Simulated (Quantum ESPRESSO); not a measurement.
# ScF3: band edges, effective masses and transport, part 3 of 5

Aim: where do the bands of ScF3 have their extrema, how heavy are electrons and holes, and what Seebeck coefficient follows?

Quantum ESPRESSO 7.5; DFT LDA, scalar-relativistic, plane waves, PseudoDojo norm-conserving pseudopotentials.

So far, gap on the ground-state mesh (eV): step 2 (a first look on a coarse mesh) 6.24; step 3 (relaxing the structure) 6.40. The relaxed cell has a = 3.970 Å (conventional setting).

## Step 4: Ground state

The self-consistent density of the unstrained cell, on which its band runs build.

File scf.in:

```
&CONTROL
  calculation = 'scf'
  prefix      = 'x'
  outdir      = './tmp'
  pseudo_dir  = './pseudo'
  tprnfor     = .true.
  tstress     = .true.
/
&SYSTEM
  ibrav       = 0
  nat         = 4
  ntyp        = 2
  ecutwfc     = 84.0
  occupations = 'fixed'
  nbnd        = 18
/
&ELECTRONS
  conv_thr         = 1.0d-12
  mixing_beta      = 0.7
  electron_maxstep = 100
/
ATOMIC_SPECIES
 Sc     44.9559  Sc.upf
 F      18.9984  F.upf
CELL_PARAMETERS angstrom
     3.970288020    0.000000000    0.000000000
     0.000000000    3.970288020    0.000000000
     0.000000000    0.000000000    3.970288020
ATOMIC_POSITIONS crystal
 Sc     0.000000000   0.000000000   0.000000000
 F      0.500000000   0.000000000   0.000000000
 F      0.000000000   0.500000000   0.000000000
 F      0.000000000   0.000000000   0.500000000
K_POINTS automatic
 6 6 6 0 0 0
```

Command:

```
> OMP_NUM_THREADS=1 mpirun -n 4 pw.x -nk 4 -in scf.in > scf.out
```

The log of the run:

```text
[banner, memory and clock lines left out]
Program PWSCF v.7.5

     Message from routine setup:
     using ibrav=0 with symmetry is DISCOURAGED, use correct ibrav instead

     G-vector sticks info

     bravais-lattice index     =            0
     lattice parameter (alat)  =       7.5028  a.u.
     unit-cell volume          =     422.3404 (a.u.)^3
     number of atoms/cell      =            4
     number of atomic types    =            2
     number of electrons       =        32.00
     number of Kohn-Sham states=           18
     kinetic-energy cutoff     =      84.0000  Ry
     charge density cutoff     =     336.0000  Ry
     scf convergence threshold =      1.0E-12
     mixing beta               =       0.7000
     number of iterations used =            8  plain     mixing
     Exchange-correlation= SLA  PW   NOGX NOGC
                           (   1   4   0   0   0   0   0)

     celldm(1)=   7.502757  celldm(2)=   0.000000  celldm(3)=   0.000000
     celldm(4)=   0.000000  celldm(5)=   0.000000  celldm(6)=   0.000000

     crystal axes: (cart. coord. in units of alat)
               a(1) = (   1.000000   0.000000   0.000000 )
               a(2) = (   0.000000   1.000000   0.000000 )
               a(3) = (   0.000000   0.000000   1.000000 )

     reciprocal axes: (cart. coord. in units 2 pi/alat)
               b(1) = (  1.000000  0.000000  0.000000 )
               b(2) = (  0.000000  1.000000  0.000000 )
               b(3) = (  0.000000  0.000000  1.000000 )

     PseudoPot. # 1 for Sc read from file:
     ./pseudo/Sc.upf
     Pseudo is Norm-conserving + core correction, Zval = 11.0
     Using radial grid of 1622 points,  6 beta functions with:
                l(1) =   0
                l(2) =   0
                l(3) =   1
                l(4) =   1
                l(5) =   2
                l(6) =   2

     PseudoPot. # 2 for F  read from file:
     ./pseudo/F.upf
     Pseudo is Norm-conserving + core correction, Zval =  7.0
     Using radial grid of  824 points,  5 beta functions with:
                l(1) =   0
                l(2) =   0
                l(3) =   1
                l(4) =   1
                l(5) =   2

     atomic species   valence    mass     pseudopotential
     Sc               11.00    44.95590     Sc( 1.00)
     F                 7.00    18.99840     F ( 1.00)

     48 Sym. Ops., with inversion, found

   Cartesian axes

     site n.     atom                  positions (alat units)
         1        Sc     tau(   1) = (   0.0000000   0.0000000   0.0000000  )
         2        F      tau(   2) = (   0.5000000   0.0000000   0.0000000  )
         3        F      tau(   3) = (   0.0000000   0.5000000   0.0000000  )
         4        F      tau(   4) = (   0.0000000   0.0000000   0.5000000  )

     number of k points=    20
                       cart. coord. in units 2pi/alat
        k(    1) = (   0.0000000   0.0000000   0.0000000), wk =   0.0092593
        k(    2) = (   0.0000000   0.0000000   0.1666667), wk =   0.0555556
        k(    3) = (   0.0000000   0.0000000   0.3333333), wk =   0.0555556
        k(    4) = (   0.0000000   0.0000000  -0.5000000), wk =   0.0277778
        k(    5) = (   0.0000000   0.1666667   0.1666667), wk =   0.1111111
        k(    6) = (   0.0000000   0.1666667   0.3333333), wk =   0.2222222
        k(    7) = (   0.0000000   0.1666667  -0.5000000), wk =   0.1111111
        k(    8) = (   0.0000000   0.3333333   0.3333333), wk =   0.1111111
        k(    9) = (   0.0000000   0.3333333  -0.5000000), wk =   0.1111111
        k(   10) = (   0.0000000  -0.5000000  -0.5000000), wk =   0.0277778
        k(   11) = (   0.1666667   0.1666667   0.1666667), wk =   0.0740741
        k(   12) = (   0.1666667   0.1666667   0.3333333), wk =   0.2222222
        k(   13) = (   0.1666667   0.1666667  -0.5000000), wk =   0.1111111
        k(   14) = (   0.1666667   0.3333333   0.3333333), wk =   0.2222222
        k(   15) = (   0.1666667   0.3333333  -0.5000000), wk =   0.2222222
        k(   16) = (   0.1666667  -0.5000000  -0.5000000), wk =   0.0555556
        k(   17) = (   0.3333333   0.3333333   0.3333333), wk =   0.0740741
        k(   18) = (   0.3333333   0.3333333  -0.5000000), wk =   0.1111111
        k(   19) = (   0.3333333  -0.5000000  -0.5000000), wk =   0.0555556
        k(   20) = (  -0.5000000  -0.5000000  -0.5000000), wk =   0.0092593

     Dense  grid:    43819 G-vectors     FFT dimensions: (  45,  45,  45)

     Initial potential from superposition of free atoms

     starting charge      31.9977, renormalised to      32.0000
     Starting wfcs are   22 randomized atomic wfcs

     per-process dynamical memory:    36.1 Mb

     Self-consistent Calculation

     iteration #  1     ecut=    84.00 Ry     beta= 0.70
     Davidson diagonalization with overlap
     ethr =  1.00E-02,  avg # of iterations =  1.9

     total energy              =    -244.55921110 Ry
     estimated scf accuracy    <       0.59357621 Ry

     iteration #  2     ecut=    84.00 Ry     beta= 0.70
     Davidson diagonalization with overlap
     ethr =  1.85E-03,  avg # of iterations =  4.2

     total energy              =    -244.67959829 Ry
     estimated scf accuracy    <       0.78422626 Ry

     iteration #  3     ecut=    84.00 Ry     beta= 0.70
     Davidson diagonalization with overlap
     ethr =  1.85E-03,  avg # of iterations =  3.0

     total energy              =    -244.83602130 Ry
     estimated scf accuracy    <       0.00313512 Ry

     iteration #  4     ecut=    84.00 Ry     beta= 0.70
     Davidson diagonalization with overlap
     ethr =  9.80E-06,  avg # of iterations =  5.8

     total energy              =    -244.84400964 Ry
     estimated scf accuracy    <       0.01027661 Ry

     iteration #  5     ecut=    84.00 Ry     beta= 0.70
     Davidson diagonalization with overlap
     ethr =  9.80E-06,  avg # of iterations =  4.5

     total energy              =    -244.84576913 Ry
     estimated scf accuracy    <       0.00006875 Ry

     iteration #  6     ecut=    84.00 Ry     beta= 0.70
     Davidson diagonalization with overlap
     ethr =  2.15E-07,  avg # of iterations =  5.5

     total energy              =    -244.84581850 Ry
     estimated scf accuracy    <       0.00008263 Ry

     iteration #  7     ecut=    84.00 Ry     beta= 0.70
     Davidson diagonalization with overlap
     ethr =  2.15E-07,  avg # of iterations =  4.1

     total energy              =    -244.84584477 Ry
     estimated scf accuracy    <       0.00001527 Ry

     iteration #  8     ecut=    84.00 Ry     beta= 0.70
     Davidson diagonalization with overlap
     ethr =  4.77E-08,  avg # of iterations =  2.8

     total energy              =    -244.84584838 Ry
     estimated scf accuracy    <       0.00000004 Ry

     iteration #  9     ecut=    84.00 Ry     beta= 0.70
     Davidson diagonalization with overlap
     ethr =  1.27E-10,  avg # of iterations =  5.8

     total energy              =    -244.84584845 Ry
     estimated scf accuracy    <       0.00000021 Ry

     iteration # 10     ecut=    84.00 Ry     beta= 0.70
     Davidson diagonalization with overlap
     ethr =  1.27E-10,  avg # of iterations =  5.2

     total energy              =    -244.84584851 Ry
     estimated scf accuracy    <          4.1E-09 Ry

     iteration # 11     ecut=    84.00 Ry     beta= 0.70
     Davidson diagonalization with overlap
     ethr =  1.29E-11,  avg # of iterations =  3.1

     total energy              =    -244.84584851 Ry
     estimated scf accuracy    <          8.7E-11 Ry

     iteration # 12     ecut=    84.00 Ry     beta= 0.70
     Davidson diagonalization with overlap
     ethr =  2.71E-13,  avg # of iterations =  5.1

     total energy              =    -244.84584851 Ry
     estimated scf accuracy    <          9.2E-12 Ry

     iteration # 13     ecut=    84.00 Ry     beta= 0.70
     Davidson diagonalization with overlap
     ethr =  1.00E-13,  avg # of iterations =  2.6

     total energy              =    -244.84584851 Ry
     estimated scf accuracy    <          2.8E-12 Ry

     iteration # 14     ecut=    84.00 Ry     beta= 0.70
     Davidson diagonalization with overlap
     ethr =  1.00E-13,  avg # of iterations =  1.0

     End of self-consistent calculation

          k = 0.0000 0.0000 0.0000 (  5449 PWs)   bands (ev):

   -45.4953 -24.4964 -24.4964 -24.4964 -20.0173 -19.7374 -19.7374  -2.1132
    -2.1132  -2.1132  -0.9753  -0.9753  -0.9753  -0.9132  -0.9132  -0.9132
     6.0384   6.0384

          k = 0.0000 0.0000 0.1667 (  5502 PWs)   bands (ev):

   -45.4938 -24.6381 -24.4951 -24.4951 -19.9555 -19.7359 -19.5327  -2.4070
    -2.0812  -2.0812  -1.2182  -1.0969  -1.0969  -1.0093  -0.9300  -0.9300
     6.0495   6.2830

          k = 0.0000 0.0000 0.3333 (  5486 PWs)   bands (ev):

   -45.4908 -24.8889 -24.4924 -24.4924 -19.9231 -19.7327 -19.0515  -3.1429
    -1.9845  -1.9845  -1.5643  -1.3919  -1.3919  -1.0763  -0.9286  -0.9286
     6.0721   6.7696

          k = 0.0000 0.0000-0.5000 (  5478 PWs)   bands (ev):

   -45.4893 -25.0018 -24.4910 -24.4910 -19.9161 -19.7311 -18.8069  -3.5358
    -1.8838  -1.8838  -1.6736  -1.5862  -1.5862  -1.1093  -0.9266  -0.9266
     6.0834   7.0135

          k = 0.0000 0.1667 0.1667 (  5481 PWs)   bands (ev):

   -45.4923 -24.6382 -24.6350 -24.4937 -19.8801 -19.5817 -19.4946  -2.4123
    -2.3664  -2.0507  -1.5398  -1.1422  -1.1353  -1.1049  -1.0270  -0.8760
     6.2835   6.3037

          k = 0.0000 0.1667 0.3333 (  5483 PWs)   bands (ev):

   -45.4893 -24.8872 -24.6336 -24.4910 -19.8502 -19.5401 -19.0497  -3.1363
    -2.3402  -1.9798  -1.9576  -1.3910  -1.3322  -1.1115  -1.0584  -0.8211
     6.3149   6.7799

          k = 0.0000 0.1667-0.5000 (  5478 PWs)   bands (ev):

   -45.4878 -25.0001 -24.6321 -24.4896 -19.8444 -19.5371 -18.8054  -3.5324
    -2.2692  -2.1853  -1.8590  -1.5801  -1.4083  -1.1070  -1.0582  -0.8179
     6.3260   7.0237

          k = 0.0000 0.3333 0.3333 (  5492 PWs)   bands (ev):

   -45.4863 -24.8852 -24.8826 -24.4883 -19.8260 -19.0701 -19.0282  -3.1296
    -3.1098  -2.4702  -1.8733  -1.4273  -1.3154  -1.2972  -1.2951  -0.5631
     6.7899   6.8106

          k = 0.0000 0.3333-0.5000 (  5480 PWs)   bands (ev):

[...]
6.8107   7.0443

          k = 0.0000-0.5000-0.5000 (  5472 PWs)   bands (ev):

[...]
7.0548   7.0548

          k = 0.1667 0.1667 0.1667 (  5497 PWs)   bands (ev):

[...]
6.4922   6.5256

          k = 0.1667 0.1667 0.3333 (  5477 PWs)   bands (ev):

[...]
6.5336   6.9543

          k = 0.1667 0.1667-0.5000 (  5500 PWs)   bands (ev):

[...]
6.5449   7.1843

          k = 0.1667 0.3333 0.3333 (  5485 PWs)   bands (ev):

[...]
6.9716   6.9971

          k = 0.1667 0.3333-0.5000 (  5500 PWs)   bands (ev):

[...]
6.9950   7.2160

          k = 0.1667-0.5000-0.5000 (  5468 PWs)   bands (ev):

[...]
7.2270   7.2270

          k = 0.3333 0.3333 0.3333 (  5514 PWs)   bands (ev):

   -45.4818 -24.8814 -24.8777 -24.8777 -19.0951 -19.0239 -19.0239  -3.1118
    -3.0922  -3.0922  -2.4813  -2.3940  -2.3940  -0.6019  -0.6019  -0.5197
     7.3488   7.3903

          k = 0.3333 0.3333-0.5000 (  5522 PWs)   bands (ev):

   -45.4803 -24.9914 -24.8785 -24.8761 -19.0698 -19.0225 -18.7982  -3.5165
    -3.0936  -3.0828  -2.6359  -2.5651  -2.4104  -0.5735  -0.5176  -0.4520
     7.3873   7.5685

          k = 0.3333-0.5000-0.5000 (  5524 PWs)   bands (ev):

   -45.4788 -24.9897 -24.9897 -24.8757 -19.0447 -18.7968 -18.7968  -3.5298
    -3.4964  -3.0786  -2.7773  -2.5863  -2.5863  -0.4836  -0.4836  -0.3602
     7.5951   7.5952

          k =-0.5000-0.5000-0.5000 (  5520 PWs)   bands (ev):

   -45.4773 -24.9880 -24.9880 -24.9880 -18.7954 -18.7954 -18.7954  -3.5407
    -3.4945  -3.4945  -2.7625  -2.7625  -2.7625  -0.3589  -0.3589  -0.3589
     7.7913   7.7913

     highest occupied, lowest unoccupied level (ev):    -0.3589    6.0384

!    total energy              =    -244.84584851 Ry
     estimated scf accuracy    <          5.5E-13 Ry

     The total energy is the sum of the following terms:
     one-electron contribution =    -157.25487270 Ry
     hartree contribution      =      91.01459134 Ry
     xc contribution           =     -48.52301477 Ry
     ewald contribution        =    -130.08255238 Ry

     convergence has been achieved in  14 iterations

     Forces acting on atoms (cartesian axes, Ry/au):

     atom    1 type  1   force =     0.00000000    0.00000000    0.00000000
     atom    2 type  2   force =     0.00000000    0.00000000    0.00000000
     atom    3 type  2   force =     0.00000000    0.00000000    0.00000000
     atom    4 type  2   force =     0.00000000    0.00000000    0.00000000

     Total force =     0.000000     Total SCF correction =     0.000000

     Computing stress (Cartesian axis) and pressure

          total   stress  (Ry/bohr**3)                   (kbar)     P=       -0.11
  -0.00000076   0.00000000   0.00000000           -0.11        0.00        0.00
   0.00000000  -0.00000076   0.00000000            0.00       -0.11        0.00
   0.00000000   0.00000000  -0.00000076            0.00        0.00       -0.11

     XML data file, charge density, pseudopotentials, collected wavefunctions
```

Run time: 13 s. Hardware: 4 MPI ranks of Intel Xeon Platinum 8559C (Emerald Rapids), shared host; peak memory 0.1 GiB; 53 s of CPU time.

At this level the gap is 6.40 eV on the k-mesh of the self-consistent run, which can miss the band edges.

[end of part 3 of 5]

[Launcher and loader lines and one remark on files are left out of these logs.]

[Logs are printed without paths, hosts, clocks, repeated set-up lines and the standing remarks that a program may print on its own settings, such as how far it seeks lower states.]

[Hosts, paths, dates, database ids (printed as entryN), source tags and the programs' standing remarks are cut or masked in the printed files.]
